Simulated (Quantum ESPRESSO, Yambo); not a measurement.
An input for Yambo 5.3.0 (H5PbCI3N2 (Pmm2)):

```
HF_and_locXC
gw0
dyson
ppa
em1d
rim_cut
RandQpts= 1000000
RandGvec= 1 RL
EXXRLvcs= 76 Ry
VXCRLvcs= 304 Ry
Chimod= "HARTREE"
% BndsRnXp
 1 | 119 |
%
NGsBlkXp= 4 Ry
% LongDrXp
 1 | 1 | 1 |
%
% GbndRnge
 1 | 119 |
%
DysSolver= "n"
ExtendOut
PPAPntXp= 10 eV
% QPkrange
 27 | 27 | 45 | 48 |
 1 | 1 | 45 | 48 |
%
```

```sh
OMP_NUM_THREADS=2 mpirun -n 16 yambo -F gw4.in -J gw4 -C gw4 > gw4.log
```

The stored states that it reads are on a 4×4×4 mesh. Symmetry: Pmm2, No. 25, orthorhombic system. The conventional cell has a = 6.488 Å, b = 6.503 Å, c = 6.352 Å, α = 90.00°, β = 90.00°, γ = 90.00°. H has 1 N at 1.02 Å nearest. Nearest to H lie 1 C at 1.10 Å. Nearest to H lie 1 N at 1.02 Å. Nearest to Pb lie 6 I at 3.16 to 3.26 Å. C has 1 H at 1.10 Å and 2 N at 1.31 Å nearest. I has 2 Pb at 3.25 Å nearest. Farther neighbours and most contacts between anions are not listed.

Q: Estimate wall time and host memory on 16 MPI ranks of Arm Neoverse V2, shared host.

It took 4.4 min; on shared hardware allow 2.2 min to 8.9 min. Peak host memory was 61 GiB.

The screening grows as filled bands × empty bands × pairs of k points, times the square of the screening basis for the matrix.

[Paths, hosts, dates, memory and timing lines, banners, echoed tables and standing remarks are left out of the program output.]

[Logs are printed without paths, hosts, clocks, repeated set-up lines and the standing remarks that a program may print on its own settings, such as how far it seeks lower states.]

[Runs of the session that timed out or met a known fault of the program may be left out.]

[Hosts, paths, dates, database ids (printed as entryN), source tags and the programs' standing remarks are cut or masked in the printed files.]

[This study's Quantum ESPRESSO runs used version 7.5.]
